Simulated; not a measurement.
# YZn (Fm-3m): a soft mode frozen in, part 2 of 3

Wanted: the energy along a soft mode of YZn (Fm-3m) and the structure at the end.

DFT PBEsol, scalar-relativistic, plane waves, PAW; PAW set soft_1.

So far, highest frequency on the path or at a solved wavevector (cm⁻¹): step 2 (the dispersion) 175. Also lowest frequency on the path (cm⁻¹): step 2 -70.5.

## (6) Relaxation from the frozen mode

Starting from the lowest point found, all atoms and the cell are let go, so that strain and other modes of the same symmetry can join in.

Input file input.yaml:

```yaml
crystal:
  lattice:
    - [0.0, -2.9149133251, -2.9149133251]
    - [0.0, 2.9149133251, -2.9149133251]
    - [5.8298266502, 0.0, 0.0]
  atoms:
    - { symbol: "Y", position: [0.4892275681, 0.5834353714, 0.5] }
    - { symbol: "Y", position: [0.0107724319, -0.0834353714, 0.0] }
    - { symbol: Zn, position: [0.5139780146, 0.3917365317, 0.0] }
    - { symbol: Zn, position: [-0.0139780146, 0.1082634683, 0.5] }
kpoints:
  mp_grid: { grid: [10, 10, 8] }
hamiltonian:
  xc: pbesol
  pseudopotentials: { kind: paw, paw: { folder: soft_1 }, xc_functional: pbe }
scf:
  occupations: { method: methfessel_paxton, width: 0.2 }
output:
  forces: true
  stress: true
  eigenvalues: true
relax:
  adjacent_minimum: "off"
  f_tol: 0.002
  max_steps: 120
  cell: { stress_tol: 0.03 }
```

Launch:

```bash
$ dft run input.yaml --threads 4 --pin off --max-ram 10240MiB --backend cpu --events-out ev --progress --plain --runs-dir out
```

Numbers of over 12 decimals in the logs are rounded to 6 here.

What it wrote:

```text
[...]
Crystal: 4 atoms, lattice volume = 99.069 Å³
Basis set: ecut = 420 eV, 1923 PW (Γ), exchange–correlation on 60×60×80 points (8 copies of the dense FFT grid, shifted against one another)
Bands: 28, of which v1, the nominal top of the filled ones, is band 23 counted from 1 (22 counted from 0)
Symmetry: 4 space group operations
[...]
k-points: 260 of 800
[...]
SCF iter   1: F=—  HF=-14153.809760 eV  |F-HF|=—  |Δ(HF+E_count)|=         —  Δρ=8.83e-2  dr2=6.06e0  ethr=3.10e-3  ⟨swp⟩=4.5  Hψ=27518  notcnv=0
[...]
SCF iter   8: F=-14152.366244 eV  HF=-14152.366244 eV  |F-HF|=6.76e-8  |Δ(HF+E_count)|=   4.03e-6  S|Δr|=    0.00e0  Δρ=1.08e-5  dr2=9.72e-8  ethr=2.17e-10  ⟨swp⟩=5.4  Hψ=38561  notcnv=0
SCF 1 converged in 8 iterations: F = -14152.366244 eV  dr2 = 9.72e-8
[...]
relax step   1: F+E_penalty+E_count = -14152.36624389 eV  Δ(F+E_penalty+E_count) = +0.000e0 eV  max|allowed force component| = 1.984e-1 eV/Å  Δτ_max = 0.0000 Å  P = -1.655 GPa  Ω = 99.069 Å³  (8 SCF iters, dr2 threshold 1.00e-7 eV, accepted)
Crystal: 4 atoms, lattice volume = 95.094 Å³
Basis set: ecut = 420 eV, 1859 PW (Γ), exchange–correlation on 60×60×80 points (8 copies of the dense FFT grid, shifted against one another)
[...]
iter 1 solved again at ethr=1.34e-4 eV; its pass at ethr=3.10e-3 eV (dr2=6.15e-2 eV) is discarded
[...]
SCF iter   7: F=-14152.557934 eV  HF=-14152.557934 eV  |F-HF|=2.73e-8  |Δ(HF+E_count)|=   1.35e-7  S|Δr|=    0.00e0  Δρ=9.40e-6  dr2=5.42e-8  ethr=8.70e-10  ⟨swp⟩=7.1  Hψ=37604  notcnv=0
SCF 2 converged in 7 iterations: F = -14152.557934 eV  dr2 = 5.42e-8
relax step   2: F+E_penalty+E_count = -14152.55793376 eV  Δ(F+E_penalty+E_count) = -1.917e-1 eV  max|allowed force component| = 2.097e-1 eV/Å  Δτ_max = 0.0699 Å  P = -0.266 GPa  Ω = 95.094 Å³  energy of the carried Pulay correction = +6.774e-4 eV  (7 SCF iters, dr2 threshold 4.00e-7 eV, accepted)
Crystal: 4 atoms, lattice volume = 91.471 Å³
Basis set: ecut = 420 eV, 1775 PW (Γ), exchange–correlation on 60×60×80 points (8 copies of the dense FFT grid, shifted against one another)
[...]
SCF iter   7: F=-14152.820974 eV  HF=-14152.820974 eV  |F-HF|=1.30e-7  |Δ(HF+E_count)|=   1.59e-7  S|Δr|=    0.00e0  Δρ=1.27e-5  dr2=1.36e-7  ethr=8.70e-10  ⟨swp⟩=7.7  Hψ=40426  notcnv=0
SCF 3 converged in 7 iterations: F = -14152.820974 eV  dr2 = 1.36e-7
relax step   3: F+E_penalty+E_count = -14152.82097384 eV  Δ(F+E_penalty+E_count) = -2.630e-1 eV  max|allowed force component| = 2.804e-1 eV/Å  Δτ_max = 0.1727 Å  P = +0.150 GPa  Ω = 91.471 Å³  energy of the carried Pulay correction = +1.320e-3 eV  (7 SCF iters, dr2 threshold 4.00e-7 eV, accepted)
[... from here on, the SCF cycles and remarks between the steps are left out ...]
relax step   4: F+E_penalty+E_count = -14153.10852942 eV  Δ(F+E_penalty+E_count) = -2.876e-1 eV  max|allowed force component| = 1.809e-1 eV/Å  Δτ_max = 0.1799 Å  P = +0.272 GPa  Ω = 88.680 Å³  energy of the carried Pulay correction = +1.831e-3 eV  (7 SCF iters, dr2 threshold 4.00e-7 eV, accepted)
relax step   5: F+E_penalty+E_count = -14153.29796317 eV  Δ(F+E_penalty+E_count) = -1.894e-1 eV  max|allowed force component| = 1.961e-1 eV/Å  Δτ_max = 0.1113 Å  P = +0.807 GPa  Ω = 86.843 Å³  energy of the carried Pulay correction = +2.176e-3 eV  (7 SCF iters, dr2 threshold 4.00e-7 eV, accepted)
relax step   6: F+E_penalty+E_count = -14153.37229752 eV  Δ(F+E_penalty+E_count) = -7.433e-2 eV  max|allowed force component| = 4.174e-1 eV/Å  Δτ_max = 0.1846 Å  P = -0.396 GPa  Ω = 87.768 Å³  energy of the carried Pulay correction = +2.002e-3 eV  (8 SCF iters, dr2 threshold 4.00e-7 eV, accepted)
relax step   7: F+E_penalty+E_count = -14153.34460463 eV  Δ(F+E_penalty+E_count) = +2.769e-2 eV  max|allowed force component| = 5.444e-1 eV/Å  Δτ_max = 0.1944 Å  P = +0.082 GPa  Ω = 87.245 Å³  energy of the carried Pulay correction = +2.100e-3 eV  (8 SCF iters, dr2 threshold 4.00e-7 eV, rejected (line search))
relax step   8: F+E_penalty+E_count = -14153.39772086 eV  Δ(F+E_penalty+E_count) = -2.542e-2 eV  max|allowed force component| = 8.979e-2 eV/Å  Δτ_max = 0.0578 Å  P = -1.232 GPa  Ω = 88.721 Å³  energy of the carried Pulay correction = +1.823e-3 eV  (11 SCF iters, accepted)
relax step   9: F+E_penalty+E_count = -14153.42161729 eV  Δ(F+E_penalty+E_count) = -2.390e-2 eV  max|allowed force component| = 1.228e-2 eV/Å  Δτ_max = 0.0952 Å  P = +0.408 GPa  Ω = 86.473 Å³  energy of the carried Pulay correction = +2.246e-3 eV  (7 SCF iters, dr2 threshold 4.00e-7 eV, accepted)
relax step  10: F+E_penalty+E_count = -14153.42242140 eV  Δ(F+E_penalty+E_count) = -8.041e-4 eV  max|allowed force component| = 8.634e-4 eV/Å  Δτ_max = 0.0063 Å  P = +0.008 GPa  Ω = 86.958 Å³  energy of the carried Pulay correction = +2.154e-3 eV  (5 SCF iters, dr2 threshold 4.00e-7 eV, accepted)
relax step  11: F+E_penalty+E_count = -14153.42242663 eV  Δ(F+E_penalty+E_count) = -5.231e-6 eV  max|allowed force component| = 1.356e-4 eV/Å  Δτ_max = 0.0008 Å  P = -0.002 GPa  Ω = 86.969 Å³  energy of the carried Pulay correction = +2.152e-3 eV  (6 SCF iters, dr2 threshold 2.92e-9 eV, accepted)
relax step  12: F+E_penalty+E_count = -14153.43616181 eV  Δ(F+E_penalty+E_count) = -1.374e-2 eV  max|allowed force component| = 1.397e-4 eV/Å  Δτ_max = 0.0000 Å  P = +0.293 GPa  Ω = 86.969 Å³  stress off target by 8.97e-1 GPa  SCF on the basis re-selected at this cell (its energy is not comparable with the rows above)  (8 SCF iters)
relax step  13: F+E_penalty+E_count = -14153.43851604 eV  Δ(F+E_penalty+E_count) = -2.354e-3 eV  max|allowed force component| = 9.318e-5 eV/Å  Δτ_max = 0.0001 Å  P = +0.067 GPa  Ω = 87.259 Å³  energy of the carried Pulay correction = -5.634e-5 eV  (5 SCF iters, dr2 threshold 4.00e-7 eV, accepted)
relax step  14: F+E_penalty+E_count = -14153.43863740 eV  Δ(F+E_penalty+E_count) = -1.214e-4 eV  max|allowed force component| = 1.084e-4 eV/Å  Δτ_max = 0.0003 Å  P = +0.002 GPa  Ω = 87.344 Å³  energy of the carried Pulay correction = -7.270e-5 eV  (5 SCF iters, dr2 threshold 7.50e-8 eV, accepted)
[...]
SCF iter   6: F=-14153.438707 eV  HF=-14153.438707 eV  |F-HF|=5.46e-12  |Δ(HF+E_count)|=  8.91e-11  S|Δr|=    0.00e0  Δρ=1.79e-7  dr2=1.35e-11  ethr=1.00e-12  ⟨swp⟩=5.2  Hψ=31348  notcnv=0
SCF 15 converged in 6 iterations: F = -14153.438707 eV  dr2 = 1.35e-11
relax step  15: F+E_penalty+E_count = -14153.43870736 eV  Δ(F+E_penalty+E_count) = -6.995e-5 eV  max|allowed force component| = 1.094e-4 eV/Å  Δτ_max = 0.0000 Å  P = +0.001 GPa  Ω = 87.344 Å³  stress off target by 1.18e-2 GPa  SCF on the basis re-selected at this cell (its energy is not comparable with the rows above)  (6 SCF iters)
[...]
SCF converged after 6 iterations
[...]
Free energy (F): -14153.438707 eV
[...]
Internal energy: -14153.424740 eV  (E = F + TS)
E sigma→0 (E₀):  -14153.435216 eV
Entropy (-TS):   -0.013967 eV (-3.492 meV/atom)
Fermi energy:    10.793662 eV
Step filling:    the computed levels leave a gap of 0.0060 eV = 0.0 smearing widths at the electron count; against every level under it full and every level over it empty, smearing changes F+E_penalty+E_count by -5.654 meV and its σ→0 estimate by -2.163 meV
[...]
--- Forces (eV/Å), atoms counted from 1 ---
  atom   1  Y      0.00000000    -0.00000933    -0.00007812
  atom   2  Y      0.00000000     0.00000933     0.00007812
  atom   3  Zn     0.00000000     0.00001237    -0.00010941
  atom   4  Zn     0.00000000    -0.00001237     0.00010941
  max |Σ_I F_I| component: 2.71e-20 eV/Å
--- Stress (GPa, compression-positive) ---
        0.001843      -0.000000       0.000000
       -0.000000       0.001299       0.010504
        0.000000       0.010504       0.001324
  P = ⅓ Tr σ = 0.0015 GPa (0.015 kbar)
--- Band table (eV; the first three rows and the last of 260) ---
  k-point 0: bands = [... 19 lower, 6.7590, 10.6579, 10.6621, 10.7287, 10.7291, 10.9954, 13.6980, 13.6998, ... 1 higher]
  k-point 1: bands = [... 19 lower, 6.7349, 10.0431, 10.6699, 10.7323, 10.7462, 11.5531, 13.5899, 13.7435, ... 1 higher]
  k-point 2: bands = [... 19 lower, 6.5552, 9.5506, 10.6991, 10.7404, 10.7566, 11.9841, 13.2104, 13.3641, ... 1 higher]
  k-point 259: bands = [... 19 lower, 6.7595, 10.6604, 10.6604, 10.6606, 10.6606, 10.9967, 10.9967, 13.6975, ... 1 higher]
--- Relaxed structure (13 steps of the walk, 12 accepted, 2 SCFs on fresh bases) ---
  F+E_penalty+E_count = -14153.43870736 eV   max|allowed force component| = 1.094e-4 eV/Å   (the final SCF, on the basis selected at the relaxed cell)
  cell:  # Å, volume = 87.3439 Å³
    - [0.0, -3.522276, -3.522275]
    - [0.0, 2.489917, -2.489917]
    - [4.979597, 0.0, 0.0]
  atoms:
    - { symbol: Y, position: [0.500006, 0.749990, 0.500000] }
    - { symbol: Y, position: [-5.698140448082145e-6, -0.249990, 0.0] }
    - { symbol: Zn, position: [0.499984, 0.249993, 0.0] }
    - { symbol: Zn, position: [1.6257042233458474e-5, 0.250007, 0.500000] }
```

It took 3 min on 4 threads of Arm Neoverse V1, shared host; peak memory 0.84 GiB; 12 min of CPU time.

Step by step:

```
step  energy less that of the first step (eV)  largest force component (eV/Å)  pressure (GPa)  volume (Å³)
   1                                   0.0000                          0.1984           -1.66        99.07
   2                                  -0.1917                          0.2097           -0.27        95.09
   3                                  -0.4547                          0.2804            0.15        91.47
   4                                  -0.7423                          0.1809            0.27        88.68
   5                                  -0.9317                          0.1961            0.81        86.84
   6                                  -1.0061                          0.4174           -0.40        87.77
   7                                  -0.9784                          0.5444            0.08        87.24
   8                                  -1.0315                          0.0898           -1.23        88.72
   9                                  -1.0554                          0.0123            0.41        86.47
  10                                  -1.0562                          0.0009            0.01        86.96
  11                                  -1.0562                          0.0001            0.00        86.97
 12*                                  -1.0699                          0.0001            0.29        86.97
  13                                  -1.0723                          0.0001            0.07        87.26
  14                                  -1.0724                          0.0001            0.00        87.34
 15*                                  -1.0725                          0.0001            0.00        87.34
```

Relaxation steps marked * repeat the geometry before them on a plane-wave basis chosen anew for their cell, so energy and pressure can jump there. Relaxation step 7 was tried and not accepted.

Forces are held to the 4 operations that the run works with; a distortion that breaks them can't arise in this run.

```
     cell as run  before  after   change
           a (Å)   4.122  4.981  +20.8 %
           b (Å)   4.122  3.521  -14.6 %
           c (Å)   5.830  4.980  -14.6 %
volume (Å³/atom)   24.77  21.84  -11.8 %
```

The atoms that moved most (Å, as changes of fractional coordinates times the final cell):

```
atom     dx      dy      dz  length
  Y1  0.000   0.377  -0.453   0.589
  Y2  0.000  -0.377   0.453   0.589
 Zn3  0.000  -0.304   0.402   0.504
 Zn4  0.000   0.304  -0.402   0.504
```

The relaxed structure:

```
Y Zn
1.0
     0.00000   -3.52228   -3.52227
     0.00000    2.48992   -2.48992
     4.97960    0.00000    0.00000
Y Zn
2 2
Cartesian
  2.4898 0.1063 -3.6286
  0.0000 -0.6224 0.6225
  0.0000 -1.1386 -2.3835
  2.4898 0.6224 -0.6226
```

This step gave:

* pressure: 0.001489 GPa
* volume per atom: 21.84 Å³

The distorted start has space group P2_1/m; the relaxation ends in Pm-3m.

## (7) The new phase in its own primitive cell

The relaxed structure is symmetrised, reduced to its primitive cell and relaxed tightly, as its phonons need.

System of this step: YZn (Pm-3m). Symmetry: Pm-3m, No. 221, cubic system. Conventional cell: a = 3.522 Å, b = 3.522 Å, c = 3.522 Å, α = 90.00°, β = 90.00°, γ = 90.00°. Nearest to Y lie 8 Zn at 3.05 Å. Zn has 8 Y at 3.05 Å nearest. Farther neighbours are not listed.

input.yaml, the sections that differ from step 6:

```yaml
crystal:
  lattice:
    - [3.5215523193, 0.0, 0.0]
    - [0.0, 3.5215523193, 0.0]
    - [0.0, 0.0, 3.5215523193]
  atoms:
    - { symbol: "Y", position: [0.5, 0.5, 0.5] }
    - { symbol: Zn, position: [0.0, 0.0, 0.0] }
kpoints:
  mp_grid: { grid: [12, 12, 12] }
relax:
  adjacent_minimum: "off"
  f_tol: 0.001
  max_steps: 60
  cell: { stress_tol: 0.01 }
# hamiltonian, scf, output: as in step 6
```

What it wrote:

```text
[...]
Crystal: 2 atoms, lattice volume = 43.672 Å³
Basis set: ecut = 420 eV, 847 PW (Γ), exchange–correlation on 48×48×48 points (8 copies of the dense FFT grid, shifted against one another)
Bands: 16, of which v1, the nominal top of the filled ones, is band 12 counted from 1 (11 counted from 0)
Symmetry: 48 space group operations
[...]
k-points: 84 of 1728
[...]
k-point 83: bands = [... 8 lower, 4.0729, 8.8130, 8.8130, 8.8130, 10.4074, 16.2391, 16.2391, 16.2391]
--- Relaxed structure (3 steps of the walk, 3 accepted, 1 SCFs on fresh bases) ---
[...]
cell:  # Å, volume = 43.6422 Å³
    - [3.520752, 0, 0]
    - [0, 3.520752, 0.0]
    - [0, 0.0, 3.520752]
  atoms:
    - { symbol: Y, position: [0.500000, 0.500000, 0.500000] }
    - { symbol: Zn, position: [0, 0, 0] }
[key lines of the parts left out:]
SCF converged after 6 iterations
Free energy (F): -7076.719967 eV
Fermi energy:    10.794745 eV
P = ⅓ Tr σ = 0.0001 GPa (0.001 kbar)
```

Elapsed: 3.6 s, on 4 threads; peak memory 0.39 GiB; 13 s of CPU time.

Little changed from the start: no atom moved by 0.005 Å and no cell edge by 0.1 %.

Numbers from this step:

```yaml
pressure: 1.40e-4 GPa
volume_per_atom: 21.82 Å³
```

The forces vanish by symmetry and the pressure is 0.000 GPa, within the tolerances set. The cell now holds 21.82 Å³/atom.

(Part 2 of 3 ends here.)

[Logs are printed without paths, hosts, clocks, repeated set-up lines and the standing remarks that a program may print on its own settings, such as how far it seeks lower states.]

[Hosts, paths, dates, database ids (printed as entryN), source tags and the programs' standing remarks are cut or masked in the printed files.]
